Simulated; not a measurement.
# Charge state 0 of V_C-V_C in C (Fd-3m)

Aim: the structure, spin and electronic states of V_C-V_C in C (Fd-3m) with charge 0. The model is a cell of 128 host atoms with 2 C taken out.

Method: plane-wave PAW DFT, PBEsol; relaxation and single points of a defect supercell.

## (1) The structure

The cell holds 126 atoms: 126 C. Cell: a = 10.052 Å, b = 10.052 Å, c = 10.052 Å, α = 60.0°, β = 60.0°, γ = 60.0°. It derives from C (space group Fd-3m). Nearest the centre at fractional (0.406, 0.531, 0.531): C53 at 1.94 Å, C84 at 1.94 Å, C83 at 1.94 Å, C54 at 1.94 Å, C77 at 1.94 Å, C60 at 1.94 Å, C55 at 2.63 Å, C76 at 2.63 Å.

Known beforehand: the electronic dielectric constant, 5.87, and the static one, 5.87, from a response run on this crystal (DFPT, PBEsol) at that run's own cell.

The cell's shortest repeat is 10.1 Å.

The total moment is held at 2 μB.

## (2) Relaxation, PBEsol

Each atom starts 0.05 Å or so off its site in a random direction: a symmetric start keeps its symmetry, and would miss off-centre moves and Jahn–Teller distortions. Forces are taken at one point at (¼, ¼, ¼). The moment is locked at 2 μB to get this spin state; other moments, where tried, are runs of their own.

Contents of q0_M2.relax/input.yaml:

```yaml
crystal:
  lattice:
    - [0.0, 7.10752372, 7.10752372]
    - [7.10752372, 0.0, 7.10752372]
    - [7.10752372, 7.10752372, 0.0]
  atoms:
    - { symbol: C, position: [0.0, 0.0, 0.0] }
    - { symbol: C, position: [0.0625, 0.0625, 0.0625] }
[... 13 atom lines left out ...]
    - { symbol: C, position: [0.0625, 0.3125, 0.8125] }
[... 5 atom lines left out ...]
    - { symbol: C, position: [0.0625, 0.5625, 0.5625] }
    - { symbol: C, position: [0.0, 0.5, 0.75] }
    - { symbol: C, position: [0.0625, 0.5625, 0.8125] }
[... 4 atom lines left out ...]
    - { symbol: C, position: [0.0, 0.75, 0.5] }
    - { symbol: C, position: [0.0625, 0.8125, 0.5625] }
    - { symbol: C, position: [0.0, 0.75, 0.75] }
[... 3 atom lines left out ...]
    - { symbol: C, position: [0.25, 0.0, 0.25] }
[... 1 atom line left out ...]
    - { symbol: C, position: [0.25, 0.0, 0.5] }
[... 3 atom lines left out ...]
    - { symbol: C, position: [0.25, 0.25, 0.0] }
[... 4 atom lines left out ...]
    - { symbol: C, position: [0.3125, 0.3125, 0.5625] }
    - { symbol: C, position: [0.25, 0.25, 0.75] }
    - { symbol: C, position: [0.3125, 0.3125, 0.8125] }
    - { symbol: C, position: [0.25, 0.5, 0.0] }
[... 1 atom line left out ...]
    - { symbol: C, position: [0.25, 0.5, 0.25] }
    - { symbol: C, position: [0.3125, 0.5625, 0.3125] }
    - { symbol: C, position: [0.25, 0.5, 0.5] }
    - { symbol: C, position: [0.25, 0.5, 0.75] }
    - { symbol: C, position: [0.3125, 0.5625, 0.8125] }
[... 2 atom lines left out ...]
    - { symbol: C, position: [0.25, 0.75, 0.25] }
    - { symbol: C, position: [0.3125, 0.8125, 0.3125] }
    - { symbol: C, position: [0.25, 0.75, 0.5] }
    - { symbol: C, position: [0.3125, 0.8125, 0.5625] }
    - { symbol: C, position: [0.25, 0.75, 0.75] }
[... 12 atom lines left out ...]
    - { symbol: C, position: [0.5625, 0.3125, 0.3125] }
    - { symbol: C, position: [0.5, 0.25, 0.5] }
    - { symbol: C, position: [0.5625, 0.3125, 0.5625] }
    - { symbol: C, position: [0.5, 0.25, 0.75] }
    - { symbol: C, position: [0.5625, 0.3125, 0.8125] }
[... 2 atom lines left out ...]
    - { symbol: C, position: [0.5, 0.5, 0.25] }
    - { symbol: C, position: [0.5625, 0.5625, 0.3125] }
    - { symbol: C, position: [0.5625, 0.5625, 0.5625] }
    - { symbol: C, position: [0.5, 0.5, 0.75] }
    - { symbol: C, position: [0.5625, 0.5625, 0.8125] }
[... 1 atom line left out ...]
    - { symbol: C, position: [0.5625, 0.8125, 0.0625] }
    - { symbol: C, position: [0.5, 0.75, 0.25] }
    - { symbol: C, position: [0.5625, 0.8125, 0.3125] }
    - { symbol: C, position: [0.5, 0.75, 0.5] }
    - { symbol: C, position: [0.5625, 0.8125, 0.5625] }
[... 13 atom lines left out ...]
    - { symbol: C, position: [0.8125, 0.3125, 0.3125] }
    - { symbol: C, position: [0.75, 0.25, 0.5] }
    - { symbol: C, position: [0.8125, 0.3125, 0.5625] }
[... 4 atom lines left out ...]
    - { symbol: C, position: [0.75, 0.5, 0.25] }
    - { symbol: C, position: [0.8125, 0.5625, 0.3125] }
    - { symbol: C, position: [0.75, 0.5, 0.5] }
[... 10 atom lines left out ...]
    - { symbol: C, position: [0.8125, 0.8125, 0.8125] }
  host:
    repeats: [4, 4, 4]
    atoms:
      - { symbol: C, position: [0.0, 0.0, 0.0] }
      - { symbol: C, position: [0.25, 0.25, 0.25] }
basis:
  ecutwfc: 420
  xc_grid: 2
hamiltonian:
  xc: pbesol
  pseudopotentials: { kind: paw, paw: { folder: soft_1 }, xc_functional: pbe }
kpoints:
  mp_grid: { grid: [1, 1, 1], shift: [0.25, 0.25, 0.25] }
magnetization:
  spin_polarized: true
  initial_magnetization: 2
  spin_locking: { lock_magnetization: hard }
scf:
  occupations: { method: fixed }
  max_iter: 80
output:
  forces: true
  charged_corrections:
    epsilon: 5.87
    static_epsilon: 5.87
    defect_position: [0.40625, 0.53125, 0.53125]
relax:
  f_tol: 0.02
  max_steps: 80
  random_displacement: { amplitude: 0.05, seed: 7018 }
checkpoint:
  write: "../q0_M2.relax.run"
  compress: false
  write_wavefunctions: true
  write_every: 100000
```

Launch:

```
dft run input.yaml --threads 4 --pin off --max-ram 15073MiB --backend cpu --events-out ev --progress --plain --runs-dir out
```

Numbers of over 12 decimals in the logs are rounded to 6 here.

The log of the run:

```text
[... repeated set-up lines and file paths are left out, and long positions are rounded to six places ...]
Engine: dft, aarch64-unknown-linux-gnu
Pseudopotentials: kind: paw
Pseudopotential: C, paw, valence charge 4, recommended cutoff 420 eV (normal), soft_1/C.paw
Functional definition: PBEsol
  exchange = pbesol_x
  correlation = pbesol_c
Crystal: 126 atoms, lattice volume = 718.100 Å³
Basis set: ecut = 420 eV, 14163 PW (Γ), exchange–correlation on 144×144×144 points (8 copies of the dense FFT grid, shifted against one another)
Bands: 379, of which v1, the nominal top of the filled ones, is band 252 counted from 1 (251 counted from 0)
Symmetry: 1 space group operations
k-points: 1
Non-local potential: C, projectors of the file, l = 0: 2, l = 1: 2, l = 2: 1
PAW form: soft (Blöchl's): semilocal exchange-correlation on the pseudo side does not see the compensation charge
PAW frozen core: C, regenerated for the run's functional, and the local potential with it (the file was generated under x = pbe(κ = 0.804, μ = 0.219515), c = pbe(β = 0.066725))
PAW one-centre angular grid: C, 110 points (default); XC on 64 Gauss nodes
Initial density: superposition of atomic densities (chi_scale 0.1, normalization cell)
Starting moments: Σ|m| = 2 μB on 126 of 126 sites
Initial wavefunctions: pseudopotential atomic-orbital guess
Functional: x = pbesol(κ = 0.804, μ = 0.123457), c = pbesol(β = 0.046)
SCF iter   1: F=—  HF=-31096.124904 eV  |F-HF|=—  |Δ(HF+E_count)|=         —  Δρ=6.96e-2 (↑6.88e-2 ↓6.96e-2)  dr2=9.52e1  dr2_m=2.93e-1  M=2.000 μB ∫|m|=2.002 μB  β_m=0.30  ethr=3.10e-3  ⟨swp⟩=5.0  Hψ=2561  notcnv=0  defer=248
preconditioner: auto → Resta (q_TF=auto, 2.572 Å⁻¹)  ε∞=4.3  [insulator: Δε(μ)=0.706 eV  Ē_g=17.077 eV  n_scr=180 (ndim 8)  ℏωp=31.1 eV  f_vac=0.000  ε∞_Penn≈4.3]
spin=Collinear: Resta preconditioning applied to the charge; magnetization (m = ρ↑ − ρ↓) channel mixes plain (no charge-response kernel on spin).
SCF iter   2: F=—  HF=-31078.967786 eV  |F-HF|=—  |Δ(HF+E_count)|=    1.72e1  Δρ=5.04e-2 (↑4.99e-2 ↓5.04e-2)  dr2=5.06e1  dr2_m=1.58e-1  M=2.000 μB ∫|m|=2.010 μB  β_m=0.65  ethr=3.10e-3  ⟨swp⟩=3.0  Hψ=1281  notcnv=0  defer=250
SCF iter   3: F=—  HF=-31059.589537 eV  |F-HF|=—  |Δ(HF+E_count)|=    1.94e1  Δρ=6.57e-3 (↑6.57e-3 ↓4.38e-3)  dr2=9.02e-1  dr2_m=2.54e-2  M=2.000 μB ∫|m|=2.125 μB  β_m=0.64  ethr=3.10e-3  ⟨swp⟩=3.0  Hψ=1029  notcnv=0  defer=250
SCF iter   4: F=—  HF=-31059.596656 eV  |F-HF|=—  |Δ(HF+E_count)|=   7.12e-3  Δρ=3.49e-3 (↑3.49e-3 ↓2.40e-3)  dr2=2.26e-1  dr2_m=7.34e-3  M=2.000 μB ∫|m|=2.138 μB  β_m=0.67  ethr=1.79e-4  ⟨swp⟩=3.0  Hψ=869  notcnv=0  defer=250
SCF iter   5: F=—  HF=-31059.631808 eV  |F-HF|=—  |Δ(HF+E_count)|=   3.52e-2  Δρ=1.64e-3 (↑1.64e-3 ↓1.13e-3)  dr2=5.18e-2  dr2_m=1.35e-3  M=2.000 μB ∫|m|=2.146 μB  β_m=0.66  ethr=4.49e-5  ⟨swp⟩=4.0  Hψ=957  notcnv=0  defer=250
SCF iter   6: F=—  HF=-31059.637531 eV  |F-HF|=—  |Δ(HF+E_count)|=   5.72e-3  Δρ=5.99e-4 (↑5.99e-4 ↓4.32e-4)  dr2=7.85e-3  dr2_m=2.16e-4  M=2.000 μB ∫|m|=2.150 μB  β_m=0.60  ethr=1.03e-5  ⟨swp⟩=3.0  Hψ=742  notcnv=0  defer=250
SCF iter   7: F=—  HF=-31059.637895 eV  |F-HF|=—  |Δ(HF+E_count)|=   3.64e-4  Δρ=1.33e-4 (↑1.33e-4 ↓1.29e-4)  dr2=2.58e-4  dr2_m=2.09e-5  M=2.000 μB ∫|m|=2.153 μB  β_m=0.63  ethr=1.56e-6  ⟨swp⟩=3.0  Hψ=1251  notcnv=0  defer=250
SCF iter   8: F=—  HF=-31059.638121 eV  |F-HF|=—  |Δ(HF+E_count)|=   2.26e-4  Δρ=5.59e-5 (↑5.59e-5 ↓4.67e-5)  dr2=1.70e-5  dr2_m=9.38e-6  M=2.000 μB ∫|m|=2.154 μB  β_m=0.82  ethr=5.12e-8  ⟨swp⟩=2.0  Hψ=1017  notcnv=0  defer=250
SCF iter   9: F=—  HF=-31059.638158 eV  |F-HF|=—  |Δ(HF+E_count)|=   3.68e-5  Δρ=2.22e-5 (↑2.22e-5 ↓1.86e-5)  dr2=3.27e-6  dr2_m=2.18e-6  M=2.000 μB ∫|m|=2.155 μB  β_m=0.88  ethr=1.98e-9  ⟨swp⟩=4.0  Hψ=1808  notcnv=0
SCF iter  10: F=—  HF=-31059.638162 eV  |F-HF|=—  |Δ(HF+E_count)|=   3.35e-6  Δρ=1.62e-5 (↑1.62e-5 ↓6.08e-6)  dr2=1.58e-6  dr2_m=7.30e-7  M=2.000 μB ∫|m|=2.155 μB  β_m=0.94  ethr=6.48e-10  ⟨swp⟩=3.5  Hψ=1506  notcnv=0
SCF iter  11: F=-31059.638161 eV  HF=-31059.638163 eV  |F-HF|=1.33e-6  |Δ(HF+E_count)|=   1.14e-6  Δρ=6.39e-6 (↑6.10e-6 ↓6.39e-6)  dr2=1.62e-6  dr2_m=3.86e-8  M=2.000 μB ∫|m|=2.155 μB  ethr=3.14e-10  ⟨swp⟩=3.0  Hψ=1423  notcnv=0
SCF 1 converged in 11 iterations: F = -31059.638161 eV  dr2 = 1.62e-6
  greatest PAW one-centre occupation: 0.670 electrons in one spin orbital (limit 2), on the C atom at site 82 (counted from 0), in its partial waves of l = 0
relax step   1: F+E_penalty+E_count = -31059.63816133 eV  Δ(F+E_penalty+E_count) = +0.000e0 eV  max|allowed force component| = 3.637e0 eV/Å  Δτ_max = 0.0000 Å  (11 SCF iters, dr2 threshold 1.00e-5 eV, accepted)
[... the SCF cycles and remarks between the steps are left out from here to the last step ...]
relax step   2: F+E_penalty+E_count = -31066.05187247 eV  Δ(F+E_penalty+E_count) = -6.414e0 eV  max|allowed force component| = 1.627e0 eV/Å  Δτ_max = 0.0920 Å  (8 SCF iters, dr2 threshold 1.00e-4 eV, accepted)
relax step   3: F+E_penalty+E_count = -31067.43105057 eV  Δ(F+E_penalty+E_count) = -1.379e0 eV  max|allowed force component| = 1.688e-1 eV/Å  Δτ_max = 0.0472 Å  (9 SCF iters, dr2 threshold 1.00e-4 eV, accepted)
relax step   4: F+E_penalty+E_count = -31067.43934387 eV  Δ(F+E_penalty+E_count) = -8.293e-3 eV  max|allowed force component| = 4.088e-2 eV/Å  Δτ_max = 0.0135 Å  (9 SCF iters, dr2 threshold 1.78e-6 eV, accepted)
relax step   5: F+E_penalty+E_count = -31067.43963468 eV  Δ(F+E_penalty+E_count) = -2.908e-4 eV  max|allowed force component| = 3.268e-2 eV/Å  Δτ_max = 0.0027 Å  (9 SCF iters, accepted)
SCF iter   1: F=—  HF=-31067.440686 eV  |F-HF|=—  |Δ(HF+E_count)|=         —  Δρ=6.99e-5 (↑6.99e-5 ↓6.85e-5)  dr2=8.68e-5  dr2_m=1.15e-6  M=2.000 μB ∫|m|=2.179 μB  β_m=0.30  ethr=1.51e-7  ⟨swp⟩=4.0  Hψ=1428  notcnv=0  defer=248
SCF iter   2: F=—  HF=-31067.439967 eV  |F-HF|=—  |Δ(HF+E_count)|=   7.19e-4  Δρ=4.88e-5 (↑4.88e-5 ↓4.77e-5)  dr2=3.70e-5  dr2_m=7.35e-7  M=2.000 μB ∫|m|=2.179 μB  β_m=0.57  ethr=1.72e-8  ⟨swp⟩=1.0  Hψ=774  notcnv=0  defer=242
SCF iter   3: F=—  HF=-31067.439956 eV  |F-HF|=—  |Δ(HF+E_count)|=   1.03e-5  Δρ=3.11e-5 (↑3.11e-5 ↓1.21e-5)  dr2=2.05e-5  dr2_m=1.01e-6  M=2.000 μB ∫|m|=2.179 μB  β_m=0.47  ethr=7.34e-9  ⟨swp⟩=2.0  Hψ=877  notcnv=0  defer=242
SCF iter   4: F=—  HF=-31067.439954 eV  |F-HF|=—  |Δ(HF+E_count)|=   2.13e-6  Δρ=3.60e-6 (↑3.60e-6 ↓3.26e-6)  dr2=2.64e-7  dr2_m=1.75e-8  M=2.000 μB ∫|m|=2.179 μB  β_m=0.55  ethr=4.07e-9  ⟨swp⟩=2.0  Hψ=570  notcnv=0  defer=242
iter 5 did not close the SCF: its close was put off for a magnetic moment that had not settled (scf_convergence_deferred on its scf_iter line)
SCF iter   5: F=-31067.439954 eV  HF=-31067.439954 eV  |F-HF|=4.84e-9  |Δ(HF+E_count)|=   3.33e-8  Δρ=1.14e-6 (↑1.11e-6 ↓1.14e-6)  dr2=2.13e-8  dr2_m=1.98e-9  M=2.000 μB ∫|m|=2.179 μB  β_m=0.65  ethr=1.98e-11  ⟨swp⟩=4.0  Hψ=1793  notcnv=0
SCF iter   6: F=-31067.439954 eV  HF=-31067.439954 eV  |F-HF|=5.39e-9  |Δ(HF+E_count)|=   3.14e-9  Δρ=6.67e-7 (↑6.67e-7 ↓4.65e-7)  dr2=8.71e-9  dr2_m=7.20e-10  M=2.000 μB ∫|m|=2.179 μB  ethr=4.23e-12  ⟨swp⟩=1.0  Hψ=1657  notcnv=0
SCF 6 converged in 6 iterations: F = -31067.439954 eV  dr2 = 8.71e-9
relax step   6: F+E_penalty+E_count = -31067.43995423 eV  Δ(F+E_penalty+E_count) = -3.195e-4 eV  max|allowed force component| = 2.217e-3 eV/Å  Δτ_max = 0.0010 Å  (6 SCF iters, accepted)
NSCF: frozen V_eff on 1 k-points
the band table was solved once a step of the walk had ended and its energy, with any forces and stress, was formed, with the checks that follow a solve (3699 applications of the Hamiltonian). They found nothing against the state; [...]
SCF converged after 6 iterations
Stability checked in part: among states of this total moment the steps that led to this state did not find it unstable. No probe was made; neither looks for a lower state of another moment (fixed_total_moment; see scf.lower_state_search)
Magnetization: 2.0000 μB (253.0000 up, 251.0000 down)
Absolute magnetization: 2.1827 μB (∫|ρ↑−ρ↓|, with the PAW one-centre terms)
Spin contamination: 0.0132 ħ² per cell (⟨S²⟩ above its minimum at these occupations)
Per-site moments (μB) at R_I (Å): [(0.000325004, 0.634590), (0.000442032, 0.634520), (0.000616084, 0.634488), [... 123 left out ...]
Free energy (F): -31067.439954 eV
Harris-Foulkes:  -31067.439954 eV  (|F-HF|=5.39e-9)
Internal energy: -31067.439954 eV  (E = F + TS)
E sigma→0 (E₀):  -31067.439954 eV
Fermi energy:    14.213138 (↑ 14.213138, ↓ 12.917082) eV
--- Per-component energies (eV) ---
  E_band       = 2111.154334
  E_kinetic    = 11327.574674
  E_local      = -7491.075774  (includes V_loc(G=0)·N_el)
  E_nonlocal   = 2896.924531
  E_hartree    = 1879.916086
  E_xc         = -5971.775847
  E_vxc        = -7397.804580  (∫ρ·V_xc dr)
  E_paw        = -12106.043387  (= ΣΔE_a)
  E_vpaw       = -984.299472  (= ΣTr[D̂ρ^β])
  E_aug_tail   = 0.002556  (compensation charges beyond the density's cutoff)
  E_ewald      = -21605.621456
  E_core_change = 2.658661  (= ΣΔE_core)
  E_smearing   = -0.000000  (= −TS)
  E_closure    = 0.000000  (closes the sum)
  Σ components = -31067.439954   (vs F -31067.439954, Δ=0.00e0)
--- Forces (eV/Å), atoms counted from 1 ---
  atom   1  C      0.00027401     0.00054115    -0.00063738
  atom   2  C     -0.00008439     0.00014765     0.00024668
  [... 50 atoms left out ...]
  atom  53  C     -0.00054745    -0.00054128    -0.00172686
  atom  54  C     -0.00030044     0.00170641     0.00009808
  [... 4 atoms left out ...]
  atom  59  C     -0.00012368    -0.00205616     0.00162764
  atom  60  C     -0.00122501     0.00138673    -0.00104649
  atom  61  C      0.00130097     0.00003000     0.00178890
  [... 15 atoms left out ...]
  atom  77  C      0.00089191     0.00103431     0.00057428
  [... 5 atoms left out ...]
  atom  83  C     -0.00043836     0.00069945     0.00079894
  atom  84  C     -0.00154978    -0.00020633    -0.00038664
  atom  85  C     -0.00042152     0.00069417    -0.00065257
  [... 5 atoms left out ...]
  atom  91  C      0.00005665    -0.00046586    -0.00040833
  [... 35 atoms left out ...]
  max |Σ_I F_I| component: 5.08e-5 eV/Å
--- Band table (eV) ---
  k-point 0 ↑: bands = ["-8.3139", "-7.4551", "-6.9178", "-6.8869", [... 371 left out ...] "24.0353", "24.0663", "24.0739", "24.1466"]
  k-point 0 ↓: bands = ["-8.3009", "-7.4420", "-6.9029", "-6.8761", [... 371 left out ...] "24.0567", "24.0881", "24.0944", "24.1696"]
--- Relaxed structure (6 steps of the walk, 6 accepted, 0 SCFs on fresh bases) ---
  F+E_penalty+E_count = -31067.43995423 eV   max|allowed force component| = 2.217e-3 eV/Å
  atoms:
    - { symbol: C, position: [0.000157, -0.000138, -0.000436] }
    - { symbol: C, position: [0.062739, 0.062417, 0.062123] }
    [... 50 atoms left out ...]
    - { symbol: C, position: [0.245684, 0.496985, 0.496689] }
    - { symbol: C, position: [0.245225, 0.496861, 0.760262] }
    [... 4 atoms left out ...]
    - { symbol: C, position: [0.312857, 0.809584, 0.314399] }
    - { symbol: C, position: [0.245226, 0.760580, 0.496557] }
    - { symbol: C, position: [0.312790, 0.809806, 0.562287] }
    [... 15 atoms left out ...]
    - { symbol: C, position: [0.567631, 0.301736, 0.565132] }
    [... 5 atoms left out ...]
    - { symbol: C, position: [0.567629, 0.565434, 0.301439] }
    - { symbol: C, position: [0.567187, 0.565325, 0.565024] }
    - { symbol: C, position: [0.499871, 0.499589, 0.747266] }
    [... 5 atoms left out ...]
    - { symbol: C, position: [0.499873, 0.747566, 0.499288] }
    [... 35 atoms left out ...]
```

The job ended after 4.1 min (4 threads of Arm Neoverse V2, shared host; peak memory 3.2 GiB).

The steps of the relaxation:

| step | energy less that of the first step (eV) | largest force component (eV/Å) |
| --- | --- | --- |
| 1 | 0.0000 | 3.6368 |
| 2 | -6.4137 | 1.6268 |
| 3 | -7.7929 | 0.1688 |
| 4 | -7.8012 | 0.0409 |
| 5 | -7.8015 | 0.0327 |
| 6 | -7.8018 | 0.0022 |

The atoms that moved most (Å, from the sites as typed, ahead of the random displacement, the mean shift of all atoms taken out):

| atom | dx | dy | dz | length |
| --- | --- | --- | --- | --- |
| C60 | 0.054 | -0.057 | 0.041 | 0.089 |
| C77 | -0.054 | 0.057 | -0.041 | 0.088 |
| C54 | 0.054 | 0.041 | -0.057 | 0.088 |
| C83 | -0.054 | -0.041 | 0.057 | 0.088 |
| C84 | 0.042 | 0.053 | 0.053 | 0.085 |
| C53 | -0.041 | -0.053 | -0.053 | 0.085 |
| C52 | 0.019 | 0.019 | 0.004 | 0.027 |
| C46 | 0.019 | 0.004 | 0.019 | 0.027 |

The largest force component ends at 0.0022 eV/Å, within the tolerance of 0.02 eV/Å. The energy fell by 7.80 eV, counted from the randomly displaced start.

The atoms nearest to the centre after the run:

| atom | distance (Å) |
| --- | --- |
| C84 | 2.017 |
| C54 | 2.019 |
| C53 | 2.020 |
| C60 | 2.021 |
| C77 | 2.023 |
| C83 | 2.025 |
| C85 | 2.599 |
| C91 | 2.600 |
| C55 | 2.600 |
| C48 | 2.601 |
| C61 | 2.602 |
| C78 | 2.602 |
| C46 | 2.603 |
| C59 | 2.604 |
| C52 | 2.605 |
| C89 | 2.605 |

(Part 1 of 2 ends here.)

[Logs are printed without paths, hosts, clocks, repeated set-up lines and the standing remarks that a program may print on its own settings, such as how far it seeks lower states.]

[Hosts, paths, dates, database ids (printed as entryN), source tags and the programs' standing remarks are cut or masked in the printed files.]

[A defect's name tells the site on which it was built; relaxed atoms can leave that site.]

[For some hosts the program warned that the k-mesh of the response run may be too coarse for force constants and the static dielectric constant; such warnings are not shown here.]
